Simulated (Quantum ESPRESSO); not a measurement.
# TlCrTe2: energy against a fixed spin moment, part 2 of 2

Aim: the energy of TlCrTe2 as a function of the total spin moment of its primitive cell.

Quantum ESPRESSO 7.5; PBE; plane waves with GBRV 1.5 PBE potentials, no spin-orbit coupling.

So far, absolute magnetization (μB): step 2 (the free run) 3.85; step 4 (Kohn–Sham states 30, tot magnetization 0.516, fixed moment …) 1.42.

### 5. Moment fixed at 1.031 μB

File pw.py:

```python
from ase import Atoms
from ase.calculators.espresso import Espresso, EspressoProfile

atoms = Atoms(['Cr', 'Tl', 'Te', 'Te'],
    cell=[[4.10983299, 0.0, 0.0],
         [-2.0549165, 3.55921978, 0.0],
         [0.0, 0.0, 7.94888338]],
    scaled_positions=[[0.0, 0.0, 0.5],
         [0.0, 0.0, 0.0],
         [0.66666667, 0.33333333, 0.68330262],
         [0.33333333, 0.66666667, 0.31669738]],
    pbc=True,
    magmoms=[1.031, 0.0, 0.0, 0.0])
input_data = {
    'control': {'calculation': 'scf', 'prefix': 'pwscf', 'outdir': './tmp', 'disk_io': 'nowf'},
    'system': {'ecutwfc': 50.0, 'ecutrho': 350.0, 'nbnd': 31, 'occupations': 'smearing', 'smearing': 'fd', 'degauss': 0.00367493, 'nspin': 2, 'tot_magnetization': 1.031},
    'electrons': {'conv_thr': 8e-09, 'electron_maxstep': 150, 'mixing_beta': 0.3},
}
atoms.calc = Espresso(
    profile=EspressoProfile(command='mpirun -n 2 pw.x -nk 2', pseudo_dir='pseudo'),
    pseudopotentials={'Te': 'te_pbe_v1.uspp.F.UPF', 'Cr': 'cr_pbe_v1.5.uspp.F.UPF', 'Tl': 'tl_pbe_v1.2.uspp.F.UPF'},
    input_data=input_data,
    kpts=(6, 6, 6),
    koffset=(0, 0, 0))
atoms.get_potential_energy()
energy = atoms.calc.results['free_energy']
print(f'free energy: {energy:.6f} eV')
print('site moments (muB):', atoms.get_magnetic_moments().round(3))
```

Started as:

```
$ OMP_NUM_THREADS=1 python3 pw.py > pw.log
```

The log of the run:

```text
     [... lines left out ...]
--- espresso.pwo ---
Program PWSCF v.7.5 starts
     [... lines left out ...]
     number of atoms/cell      =            4
     [... lines left out ...]
     number of electrons       =        39.00 (up:  20.02, down:  18.98)
     number of Kohn-Sham states=           31
     kinetic-energy cutoff     =      50.0000  Ry
     charge density cutoff     =     350.0000  Ry
     scf convergence threshold =      8.0E-09
     [... lines left out ...]
     12 Sym. Ops., with inversion, found
     [... lines left out ...]
     number of k points=    34  Fermi-Dirac smearing, width (Ry)=  0.0037
     [... lines left out ...]
     iteration # 73     ecut=    50.00 Ry     beta= 0.30
     [... lines left out ...]
[key lines of the parts left out:]
total energy              =    -373.45112328 Ry
total magnetization       =     1.03 Bohr mag/cell
```

Run time: 9.2 min. Hardware: 2 MPI ranks of Arm Neoverse V2, shared host; peak memory 0.7 GiB.

Residual by cycle:

cycle, log10 residual and a bar from the least value:
```
        1        2.1 ##############################
        7        0.8 #######################
       14       -1.4 ############
       20       -2.4 #######
       27       -2.7 #####
       33       -2.7 #####
       40       -3.2 ##
       46       -3.7 
       53       -3.5 #
       59       -3.0 ###
       66       -2.8 #####
       72       -2.2 ########
```

The run was cut off at its time limit.

After 72 cycles the residual stands at 0.0063.

### 6. An input with a fault

One input was spoiled on purpose, to see how the program answers.

File pw.in:

```
&CONTROL
  calculation = 'scf'
  prefix = 'pwscf'
  outdir = './tmp'
  pseudo_dir = './pseudo'
  disk_io = 'nowf'
/
&SYSTEM
  ibrav = 0
  nat = 4
  ntyp = 3
  ecutwfc = 50
  ecutrho = 350
  nbnd = 29
  occupations = 'smearing'
  smearing = 'fd'
  degauss = 0.00367493
  nspin = 2
  starting_magnetization(1) = 0.2143
  starting_magnetization(2) = 0
  starting_magnetization(3) = 0
/
&ELECTRONS
  conv_thr = 8d-09
  electron_maxstep = 50
  mixing_beta = 0.3
/
ATOMIC_SPECIES
Cr     51.9961 cr_pbe_v1.5.uspp.F.UPF
Tl    204.3800 tl_pbe_v1.2.uspp.F.UPF
Te    127.6000 te_pbe_v1.uspp.F.UPF
CELL_PARAMETERS angstrom
   4.1098329924    0.0000000000    0.0000000000
  -2.0549164962    3.5592197767    0.0000000000
   0.0000000000    0.0000000000    7.9488833800
ATOMIC_POSITIONS crystal
Cr      0.0000000000    0.0000000000    0.5000000000
Tl      0.0000000000    0.0000000000    0.0000000000
Te      0.6666666700    0.3333333300    0.6833026200
Te      0.3333333300    0.6666666700    0.3166973800
K_POINTS automatic
0 6 6 0 0 0
```

Started as:

```
$ OMP_NUM_THREADS=1 mpirun -n 2 pw.x -nk 2 -in pw.in > pw.out
```

The log of the run:

```text
     [... lines left out ...]
Program PWSCF v.7.5 starts
     Error in routine card_kpoints (1):
     invalid values for nk1, nk2, nk3
 %%%%%%%%%%%%%%%%%%%%%%%%%%%%%%%%%%%%%%%%%%%%%%%%%%%%%%%%%%%%%%%%%%%%%%%%%%%%%%
     stopping ...
```

It took 0.5 s on 2 MPI ranks; peak memory 0.05 GiB.

The program refused the input before any cycle.

The program's message: “card_kpoints (1): invalid values for nk1, nk2, nk3”

The fault put into the input: a mesh with a zero.

### 7. The curve

The runs not shown differ in the target, the start and the number of states alone. The point at 3.05 μB is the free run, entered with slope zero.

The energy over the lowest by total spin moment:

```
total spin moment (μB a cell)  energy over the lowest (meV a cell)
                         0.00                                 1443
                         0.52                                 1347
                         1.55                                  791
                         2.06                                  439
                         2.58                                  132
                         3.05                                    0
                         3.09                                0.785
                         3.61                                  170
                         4.12                                  498
```

The dE/dM by total spin moment:

```
total spin moment (μB a cell)  dE/dM (meV/μB)
                         0.00         -0.0790
                         0.52            -350
                         1.55            -661
                         2.06            -682
                         2.58            -444
                         3.05               0
                         3.09            41.3
                         3.61             550
                         4.12             724
```

Table of largest site moment by total spin moment:

```
total spin moment (μB a cell)  largest site moment (μB)
                         0.00                    5.0e-6
                         0.52                     0.916
                         1.55                      2.21
                         2.06                      2.69
                         2.58                      2.97
                         3.05                      3.13
                         3.09                      3.14
                         3.61                      3.26
                         4.12                      3.39
```

### 8. Outcome

| Item | Value |
| --- | --- |
| moment of the free run | 3.05 μB a cell |
| energy at zero total moment | 1443 meV a cell over the lowest |
| ΔE/ΔM² from the lowest point to 3.61 and to 2.58 μB | 552 and 582 meV/μB² |

**Reading.** At zero total moment the site moments vanish, so the 1443 meV a cell is the energy of forming them. The points show one minimum alone. No converged point was had at 1.031 μB. The cell holds one seeded atom, so opposed orders, which may lie lower, cannot form in it.

[Logs and program files are shortened in this print: banners, set-up blocks, solver, clock and traceback lines can be left out without a mark of their own.]

[Logs are printed without paths, hosts, clocks, repeated set-up lines and the standing remarks that a program may print on its own settings, such as how far it seeks lower states.]

[Hosts, paths, dates, database ids (printed as entryN), source tags and the programs' standing remarks are cut or masked in the printed files.]

[Where a cell is said to come from a database of computed structures, the database is the Materials Project.]
